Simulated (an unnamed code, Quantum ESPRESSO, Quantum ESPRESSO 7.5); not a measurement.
**Tuning the work function of Pt(100)**

Which overlayers raise and which lower the work function of Pt(100), and does electronegativity predict it?

Method: plane-wave DFT, PBE, GBRV ultrasoft pseudopotentials (geometry by the unnamed code with PAW datasets; geometry under PBE), in Quantum ESPRESSO 7.5.

**Measured values to reproduce.**

For Pt (clean (100) face, which reconstructs), “Anisotropic work function of elemental crystals” (2019, arxiv:1902.07811) quotes earlier work: work function (clean (100) face, which reconstructs) 5.7 eV.

Most raw output is cut from this account.

**1. Starting point**

The cell holds 5 atoms: 5 Pt. Its edges and angles: a = 2.772 Å, b = 2.772 Å, c = 23.840 Å, α = 90.0°, β = 90.0°, γ = 90.0°. It derives from Pt. Vacuum lies along c.

This is the clean slab. Each overlayer is one atom a surface cell, set on the hollow site and held there by symmetry.

**2. Relaxation with the unnamed code, clean face**

The geometry comes first, from a plane-wave PAW code, so that the later runs on this slab share one structure.

Input file input.yaml:

```yaml
crystal:
  lattice:
    - [2.7718585823, 0.0, 0.0]
    - [0.0, 2.7718585823, 0.0]
    - [0.0, 0.0, 23.84]
  atoms:
    - { symbol: Pt, position: [0.0, 0.0, 0.3355704698] }
    - { symbol: Pt, position: [0.5, 0.5, 0.4177852349] }
    - { symbol: Pt, position: [0.0, 0.0, 0.5] }
    - { symbol: Pt, position: [0.5, 0.5, 0.5822147651] }
    - { symbol: Pt, position: [0.0, 0.0, 0.6644295302] }
kpoints:
  mp_grid: { grid: [10, 10, 1] }
hamiltonian:
  xc: pbe
scf:
  occupations: { method: fermi_dirac, width: 0.1 }
  convergence: { dr2_threshold: 1.0e-08 }
efield:
  axis: 3
  dipole_correction: true
  ramp_position: 0.97
  ramp_width: 0.04
relax:
  f_tol: 0.01
  constraints: [{ sites: [0, 1, 2] }]
output:
  write_potential: true
  write_density: true
  volumetric_format: npy
```

The run is started by

```
$ dft run input.yaml --threads 4 --pin off --max-ram 8192MiB --backend cpu --events-out ev --progress --plain --runs-dir out
```

Run time: 18 s. Hardware: 4 threads of Arm Neoverse V2, shared host; peak memory 0.56 GiB.

The steps of the relaxation:

```
step  energy less that of the first step (eV)  largest force component (eV/Å)
   1                                   0.0000                          0.2457
   2                                  -0.0009                          0.1747
   3                                  -0.0130                          0.0394
   4                                  -0.0131                          0.0016
```

The atoms that moved most (Å):

```
atom     dx     dy     dz  length
 Pt5  0.000  0.000  0.078   0.078
 Pt4  0.000  0.000  0.058   0.058
```

Final coordinates:

```xyz
5
Lattice="2.7719 0.0000 0.0000 0.0000 2.7719 0.0000 0.0000 0.0000 23.8400" Properties=species:S:1:pos:R:3
Pt    0.0000    0.0000    8.0000
Pt    1.3859    1.3859    9.9600
Pt    0.0000    0.0000   11.9200
Pt    1.3859    1.3859   13.9382
Pt    0.0000    0.0000   15.9183
```

The relaxation lowers the energy by 3 meV an atom. Held were the atoms numbered 1, 2 and 3; the forces quoted are those on the free ones.

This step gave:

* free energy: -62613.4395 eV
* energy at zero smearing: -62613.3027 eV
* smearing term TS: 0.2736 eV
* Fermi energy: 6.251 eV
* symmetry operations: 8
* work function of the upper face: 5.691 eV
* work function of the lower face: 5.673 eV
* dipole along the normal: -7.45e-4 e·Å

**3. SCF with pw.x, clean face**

The effective screening medium with bc1 puts vacuum on both sides and removes the images along the normal. The slab must sit about z = 0, symmetry is kept, and the .esm1 file holds the planar potential.

Level of this step: plane-wave DFT, PBE, GBRV ultrasoft pseudopotentials (Quantum ESPRESSO 7.5).

Input file clean.esm.in:

```
&control
  prefix = 'clean.esm'
  outdir = './out'
  pseudo_dir = './pseudo'
  calculation = 'scf'
  tprnfor = .true.
/
&system
  ibrav = 0
  nat = 5
  ntyp = 1
  ecutwfc = 40
  ecutrho = 200
  occupations = 'smearing'
  smearing = 'mv'
  degauss = 0.02
  assume_isolated = 'esm'
  esm_bc = 'bc1'
/
&electrons
  conv_thr = 1e-07
  mixing_beta = 0.4
  electron_maxstep = 120
  mixing_mode = 'local-TF'
/
ATOMIC_SPECIES
  Pt  195.0840  pt_pbe_v1.4.uspp.F.UPF
CELL_PARAMETERS angstrom
  2.77185858230000 0.00000000000000 0.00000000000000
  0.00000000000000 2.77185858230000 0.00000000000000
  0.00000000000000 0.00000000000000 23.84000000000000
ATOMIC_POSITIONS crystal
  Pt  0.000000000000 0.000000000000 -0.166070926412
  Pt  0.500000000000 0.500000000000 -0.083856161312
  Pt  0.000000000000 0.000000000000 -0.001641396212
  Pt  0.500000000000 0.500000000000 0.083013413335
  Pt  -0.000000000000 0.000000000000 0.166070926412
K_POINTS automatic
  10 10 1 0 0 0
```

The run is started by

```
$ OMP_NUM_THREADS=1 mpirun -n 4 pw.x -nk 4 -in clean.esm.in > clean.esm.out
```

Read from the output:

| Quantity | Value |
| --- | --- |
| free energy | -14331.4512 eV |
| Fermi energy | -5.705 eV |
| vacuum line at the lower end of the cell, over the Fermi level | 5.700 eV |
| vacuum line at the upper end of the cell, over the Fermi level | 5.711 eV |

The potential energy, planar mean oscillates, so the rows of the table below give means over windows of 1.99 Å about each position, cut where the curve ends. Its maxima inside the range that stand out by 2 % of the span (Å: eV): -3.0: -2.31, -1.0: -2.65, 1.0: -1.97, 3.0: -2.04. Its minima: -4.0: -20.9, -2.0: -21.3, 0.0: -21.3, 2.0: -21.3, 4.0: -20.9.

Electrostatic potential energy of an electron; zero at the Fermi level. Table of potential energy, planar mean by z; means over each step:

z (Å), potential energy, planar mean (eV) and a bar from the least value:
```
   -10.93        5.7 ##############################
    -8.94        5.7 ##############################
    -6.95        5.7 ##############################
    -4.96       -3.2 ###############
    -2.96      -12.3 
    -0.97      -12.5 
     1.02      -11.7 #
     3.01      -12.0 #
     5.00       -2.6 ################
     6.99        5.7 ##############################
     8.98        5.7 ##############################
    10.96        5.7 ##############################
```

The vacuum levels are read from the outermost 0.7 Å of the cell on either side.

The run needed 26 iterations to bring the estimated error under 1e-07 Ry; the largest force on any atom, held or free, is 0.38 eV/Å.

Inside the slab this potential holds the local part of the pseudopotentials, which can be repulsive at the nuclei; only its value in the vacuum has a meaning of its own.

**4. Projections on atomic orbitals, clean face**

Projections on atomic orbitals tell which layers and orbitals hold the states near the zero of energy.

Input file clean.pdos.in:

```
&projwfc
  prefix = 'clean.esm'
  outdir = './out'
  filpdos = 'clean.pdos'
  Emin = -13.705
  Emax = -1.705
  DeltaE = 0.1
  ngauss = 0
  degauss = 0.01
/
```

The run is started by

```
$ OMP_NUM_THREADS=1 mpirun -n 4 projwfc.x -in clean.pdos.in > clean.pdos.out
```

Numbers from this step:

* spilling of the projection: 7.00e-4

Projected DOS an atom over height of the atomic layer and energy from the Fermi level. Columns are the atomic layers from the bottom up.

Values in states/eV, 22 rows by 5 columns, each cell a mean:
```
0.29 0.19 0.20 0.19 0.30
0.34 0.20 0.19 0.22 0.35
1.17 1.07 1.02 1.08 1.16
1.73 1.76 1.94 1.71 1.77
1.88 1.44 1.09 1.50 2.01
2.42 1.29 0.93 1.35 2.43
2.18 1.22 1.40 1.29 2.18
2.07 1.13 1.44 1.15 1.94
1.83 0.99 1.21 1.12 1.95
2.16 1.28 1.15 1.50 2.16
1.35 1.43 1.46 1.47 1.42
1.76 2.13 2.71 1.92 1.60
1.14 1.24 1.55 1.34 1.15
1.10 1.48 1.50 1.55 1.11
1.00 1.34 0.99 1.38 0.99
0.78 1.52 0.93 1.73 0.88
0.85 1.81 1.21 1.70 0.83
0.62 1.63 1.80 1.32 0.54
0.25 0.83 0.99 0.65 0.21
0.19 0.58 0.71 0.47 0.15
0.11 0.22 0.25 0.20 0.11
0.08 0.16 0.20 0.14 0.07
```
Columns: height of the atomic layer (Å) from -3.96 to 3.96; rows upwards: energy from the Fermi level (eV) from -8.00 to 1.40.

The atomic orbitals miss 0.1 % of the occupied states; for empty states the projections can miss much more.

**5. Relaxation with the unnamed code, Cu overlayer**

Level of this step: plane-wave DFT, PBE, unnamed-code PAW (unnamed code).

System of this step: Pt(100), 5 layers, one monolayer of Cu on hollow sites. The cell holds 6 atoms: 5 Pt and 1 Cu. Its edges and angles: a = 2.772 Å, b = 2.772 Å, c = 26.840 Å, α = 90.0°, β = 90.0°, γ = 90.0°. It derives from Pt. Vacuum lies along c.

input.yaml, the sections that differ from step 2:

```yaml
crystal:
  lattice:
    - [2.7718585823, 0.0, 0.0]
    - [0.0, 2.7718585823, 0.0]
    - [0.0, 0.0, 26.84]
  atoms:
    - { symbol: Pt, position: [0.0, 0.0, 0.3092399404] }
    - { symbol: Pt, position: [0.5, 0.5, 0.3822652757] }
    - { symbol: Pt, position: [0.0, 0.0, 0.455290611] }
    - { symbol: Pt, position: [0.5, 0.5, 0.5283159463] }
    - { symbol: Pt, position: [0.0, 0.0, 0.6013412817] }
    - { symbol: Cu, position: [0.5, 0.5, 0.6694405941] }
# kpoints, hamiltonian, scf, efield, relax, output: as in step 2
```

The run is started by

```
$ dft run input.yaml --threads 4 --pin off --max-ram 8192MiB --backend cpu --events-out ev --progress --plain --runs-dir out
```

Wall time 23 s (4 threads); peak memory 0.67 GiB.

Relaxation path:

```
step  energy less that of the first step (eV)  largest force component (eV/Å)
   1                                   0.0000                          1.0195
   2                                  -0.0585                          0.1824
   3                                  -0.0630                          0.0320
   4                                  -0.0631                          0.0015
```

The atoms that moved most (Å):

```
atom     dx     dy     dz  length
 Pt5  0.000  0.000  0.149   0.149
 Pt4  0.000  0.000  0.066   0.066
 Cu6  0.000  0.000  0.042   0.042
```

The relaxed structure:

```xyz
6
Lattice="2.7719 0.0000 0.0000 0.0000 2.7719 0.0000 0.0000 0.0000 26.8400" Properties=species:S:1:pos:R:3
Pt    0.0000    0.0000    8.3000
Pt    1.3859    1.3859   10.2600
Pt    0.0000    0.0000   12.2200
Pt    1.3859    1.3859   14.2465
Pt    0.0000    0.0000   16.2886
Cu    1.3859    1.3859   18.0102
```

The relaxation lowers the energy by 11 meV an atom. Held were the atoms numbered 1, 2 and 3; the forces quoted are those on the free ones.

Read from the output:

* free energy: -69238.9173 eV
* energy at zero smearing: -69238.7761 eV
* smearing term TS: 0.2823 eV
* Fermi energy: 6.599 eV
* work function of the upper face: 4.380 eV
* work function of the lower face: 5.632 eV
* dipole along the normal: 0.05315 e·Å

**6. Self-consistent run, Cu overlayer**

Level of this step: plane-wave DFT, PBE, GBRV ultrasoft pseudopotentials (Quantum ESPRESSO 7.5).

Input file Cu.esm.in:

```
&control
  prefix = 'Cu.esm'
  outdir = './out'
  pseudo_dir = './pseudo'
  calculation = 'scf'
  tprnfor = .true.
/
&system
  ibrav = 0
  nat = 6
  ntyp = 2
  ecutwfc = 40
  ecutrho = 200
  occupations = 'smearing'
  smearing = 'mv'
  degauss = 0.02
  assume_isolated = 'esm'
  esm_bc = 'bc1'
/
&electrons
  conv_thr = 1e-07
  mixing_beta = 0.4
  electron_maxstep = 120
  mixing_mode = 'local-TF'
/
ATOMIC_SPECIES
  Pt  195.0840  pt_pbe_v1.4.uspp.F.UPF
  Cu  63.5460  cu_pbe_v1.2.uspp.F.UPF
CELL_PARAMETERS angstrom
  2.77185858230000 0.00000000000000 0.00000000000000
  0.00000000000000 2.77185858230000 0.00000000000000
  0.00000000000000 0.00000000000000 26.84000000000000
ATOMIC_POSITIONS crystal
  Pt  0.000000000000 0.000000000000 -0.180890929427
  Pt  0.500000000000 0.500000000000 -0.107865594127
  Pt  0.000000000000 0.000000000000 -0.034840258827
  Pt  0.500000000000 0.500000000000 0.040662325172
  Pt  0.000000000000 0.000000000000 0.116748528153
  Cu  0.500000000000 0.500000000000 0.180890929427
K_POINTS automatic
  10 10 1 0 0 0
```

The run is started by

```
$ OMP_NUM_THREADS=1 mpirun -n 4 pw.x -nk 4 -in Cu.esm.in > Cu.esm.out
```

Residual by cycle:

cycle, log10 residual and a bar from the least value:
```
        1        3.6 
        2        4.5 ############################
        3        4.1 ##############
        4        3.9 ##########
        5        4.5 #############################
        6        4.5 #############################
        8        4.5 #############################
        9        4.5 #############################
       10        4.5 #############################
       11        4.5 ##############################
       12        4.5 ###########################
       13        4.5 #############################
```

The run ended with an error.

After 13 cycles the residual stands at 33293.

The message is a late symptom: the SCF loop had diverged, with an estimated accuracy of 3.33e+04 Ry in its last cycle.

**7. Geometry from the unnamed code, Ag overlayer**

Level of this step: plane-wave DFT, PBE, unnamed-code PAW (unnamed code).

System of this step: Pt(100), 5 layers, one monolayer of Ag on hollow sites. The cell holds 6 atoms: 5 Pt and 1 Ag. Its edges and angles: a = 2.772 Å, b = 2.772 Å, c = 26.840 Å, α = 90.0°, β = 90.0°, γ = 90.0°. It derives from Pt. Vacuum lies along c.

input.yaml is the input of step 5 with these lines changed:

```diff
@@ -11,3 +11,3 @@
     - { symbol: Pt, position: [0.0, 0.0, 0.6013412817] }
-    - { symbol: Cu, position: [0.5, 0.5, 0.6694405941] }
+    - { symbol: Ag, position: [0.5, 0.5, 0.6763628503] }
 kpoints:
```

The run is started by

```
$ dft run input.yaml --threads 4 --pin off --max-ram 8192MiB --backend cpu --events-out ev --progress --plain --runs-dir out
```

It took 22 s on 4 threads; peak memory 0.67 GiB.

Step by step:

```
step  energy less that of the first step (eV)  largest force component (eV/Å)
   1                                   0.0000                          0.5498
   2                                  -0.0527                          0.1730
   3                                  -0.0577                          0.0206
   4                                  -0.0577                          0.0004
```

Forces are held to the 8 operations that the run works with; a distortion that breaks them can't arise in this run.

The atoms that moved most (Å):

```
atom     dx     dy     dz  length
 Ag6  0.000  0.000  0.231   0.231
 Pt5  0.000  0.000  0.130   0.130
 Pt4  0.000  0.000  0.067   0.067
```

The relaxation lowers the energy by 10 meV an atom. Held were the atoms numbered 1, 2 and 3; the forces quoted are those on the free ones.

Numbers from this step:

```
free energy                     : -70204.4027 eV
energy at zero smearing         : -70204.2675 eV
smearing term TS                : 0.2704 eV
Fermi energy                    : 7.145 eV
work function of the upper face : 4.449 eV
work function of the lower face : 5.637 eV
dipole along the normal         : 0.05042 e·Å
```

**8. Ground state, Ag overlayer**

Level of this step: plane-wave DFT, PBE, GBRV ultrasoft pseudopotentials (Quantum ESPRESSO 7.5).

Input file Ag.esm.in:

```
&control
  prefix = 'Ag.esm'
  outdir = './out'
  pseudo_dir = './pseudo'
  calculation = 'scf'
  tprnfor = .true.
/
&system
  ibrav = 0
  nat = 6
  ntyp = 2
  ecutwfc = 40
  ecutrho = 200
  occupations = 'smearing'
  smearing = 'mv'
  degauss = 0.02
  assume_isolated = 'esm'
  esm_bc = 'bc1'
/
&electrons
  conv_thr = 1e-07
  mixing_beta = 0.4
  electron_maxstep = 120
  mixing_mode = 'local-TF'
/
ATOMIC_SPECIES
  Pt  195.0840  pt_pbe_v1.4.uspp.F.UPF
  Ag  107.8682  ag_pbe_v1.4.uspp.F.UPF
CELL_PARAMETERS angstrom
  2.77185858230000 0.00000000000000 0.00000000000000
  0.00000000000000 2.77185858230000 0.00000000000000
  0.00000000000000 0.00000000000000 26.84000000000000
ATOMIC_POSITIONS crystal
  Pt  0.000000000000 0.000000000000 -0.187874021008
  Pt  0.500000000000 0.500000000000 -0.114848685708
  Pt  0.000000000000 0.000000000000 -0.041823350408
  Pt  0.500000000000 0.500000000000 0.033704197298
  Pt  0.000000000000 0.000000000000 0.109087741833
  Ag  0.500000000000 0.500000000000 0.187874021008
K_POINTS automatic
  10 10 1 0 0 0
```

The run is started by

```
$ OMP_NUM_THREADS=1 mpirun -n 4 pw.x -nk 4 -in Ag.esm.in > Ag.esm.out
```

This step gave:

| Quantity | Value |
| --- | --- |
| free energy | -18354.0089 eV |
| Fermi energy | -5.054 eV |
| vacuum line at the lower end of the cell, over the Fermi level | 5.655 eV |
| vacuum line at the upper end of the cell, over the Fermi level | 4.454 eV |

The potential energy, planar mean oscillates, so the rows of the table below give means over windows of 2.01 Å about each position, cut where the curve ends. Its maxima inside the range that stand out by 2 % of the span (Å: eV): -4.0: -2.41, -2.1: -2.65, -0.1: -1.83, 1.9: -1.74, 4.0: -0.399. Its minima: -5.0: -20.9, -3.1: -21.3, -1.1: -21.3, 0.9: -21.3, 2.9: -21.0, 5.0: -20.8.

Electrostatic potential energy of an electron; zero at the Fermi level. Table of potential energy, planar mean by z; means over each step:

z (Å), potential energy, planar mean (eV) and a bar from the least value:
```
   -12.41        5.7 ##############################
   -10.40        5.7 ##############################
    -8.39        5.6 ##############################
    -6.38        1.0 ######################
    -4.38      -12.2 #
    -2.37      -12.6 
    -0.36      -11.7 #
     1.65      -11.6 #
     3.66       -9.8 ####
     5.67       -7.0 #########
     7.68        4.3 ############################
     9.70        4.5 ############################
    11.70        4.5 ############################
```

The covered face stands at 4.45 eV against 5.71 eV when clean.

Inside the slab this potential holds the local part of the pseudopotentials, which can be repulsive at the nuclei; only its value in the vacuum has a meaning of its own.

**9. Projections on atomic orbitals, Ag overlayer**

Input file Ag.pdos.in:

```
&projwfc
  prefix = 'Ag.esm'
  outdir = './out'
  filpdos = 'Ag.pdos'
  Emin = -13.055
  Emax = -1.054
  DeltaE = 0.1
  ngauss = 0
  degauss = 0.01
/
```

The run is started by

```
$ OMP_NUM_THREADS=1 mpirun -n 4 projwfc.x -in Ag.pdos.in > Ag.pdos.out
```

This step gave:

```
spilling of the projection : 5.00e-4
```

Projected DOS an atom over height of the atomic layer and energy from the Fermi level. Columns are the atomic layers from the bottom up.

Ten even steps from '0' (0.03 states/eV) to '9' (4.23 states/eV), each cell a mean:
```
000000
000000
211110
344320
433440
532241
522241
523351
322331
522333
233326
456449
233338
233326
232337
132235
142322
133310
022110
011100
000000
000000
```
Columns: height of the atomic layer (Å) from -5.04 to 5.04; rows upwards: energy from the Fermi level (eV) from -8.00 to 1.50.

The atomic orbitals miss 0.1 % of the occupied states; for empty states the projections can miss much more.

**10. Relaxation with the unnamed code, Au overlayer**

Level of this step: plane-wave DFT, PBE, unnamed-code PAW (unnamed code).

System of this step: Pt(100), 5 layers, one monolayer of Au on hollow sites. The cell holds 6 atoms: 5 Pt and 1 Au. Cell: a = 2.772 Å, b = 2.772 Å, c = 26.840 Å, α = 90.0°, β = 90.0°, γ = 90.0°. It derives from Pt. Vacuum lies along c.

input.yaml is the input of step 7 with these lines changed:

```diff
@@ -11,3 +11,3 @@
     - { symbol: Pt, position: [0.0, 0.0, 0.6013412817] }
-    - { symbol: Ag, position: [0.5, 0.5, 0.6763628503] }
+    - { symbol: Au, position: [0.5, 0.5, 0.671607602] }
 kpoints:
```

The run is started by

```
$ dft run input.yaml --threads 4 --pin off --max-ram 8192MiB --backend cpu --events-out ev --progress --plain --runs-dir out
```

It took 28 s on 4 threads; peak memory 0.67 GiB.

Relaxation path:

```
step  energy less that of the first step (eV)  largest force component (eV/Å)
   1                                   0.0000                          1.8731
   2                                  -0.1934                          0.5203
   3                                  -0.2475                          0.0987
   4                                  -0.2480                          0.0140
   5                                  -0.2480                          0.0002
```

The atoms that moved most (Å):

```
atom     dx     dy     dz  length
 Au6  0.000  0.000  0.388   0.388
 Pt5  0.000  0.000  0.121   0.121
 Pt4  0.000  0.000  0.064   0.064
```

The relaxed structure:

```xyz
6
Lattice="2.7719 0.0000 0.0000 0.0000 2.7719 0.0000 0.0000 0.0000 26.8400" Properties=species:S:1:pos:R:3
Pt    0.0000    0.0000    8.3000
Pt    1.3859    1.3859   10.2600
Pt    0.0000    0.0000   12.2200
Pt    1.3859    1.3859   14.2438
Pt    0.0000    0.0000   16.2613
Au    1.3859    1.3859   18.4136
```

The relaxation lowers the energy by 41 meV an atom. Held were the atoms numbered 1, 2 and 3; the forces quoted are those on the free ones.

Numbers from this step:

```
free energy                     : -75763.1178 eV
energy at zero smearing         : -75762.9778 eV
smearing term TS                : 0.2800 eV
Fermi energy                    : 7.181 eV
work function of the upper face : 5.264 eV
work function of the lower face : 5.638 eV
dipole along the normal         : 0.01587 e·Å
```

(Part 1 of 2 ends here.)

[Logs are printed without paths, hosts, clocks, repeated set-up lines and the standing remarks that a program may print on its own settings, such as how far it seeks lower states.]

[Hosts, paths, dates, database ids (printed as entryN), source tags and the programs' standing remarks are cut or masked in the printed files.]

[Maps of the electrostatic potential energy from the unnamed code leave out the sawtooth potential of an applied field or a dipole correction, so their vacuum need not be flat; planar profiles and work functions include it.]
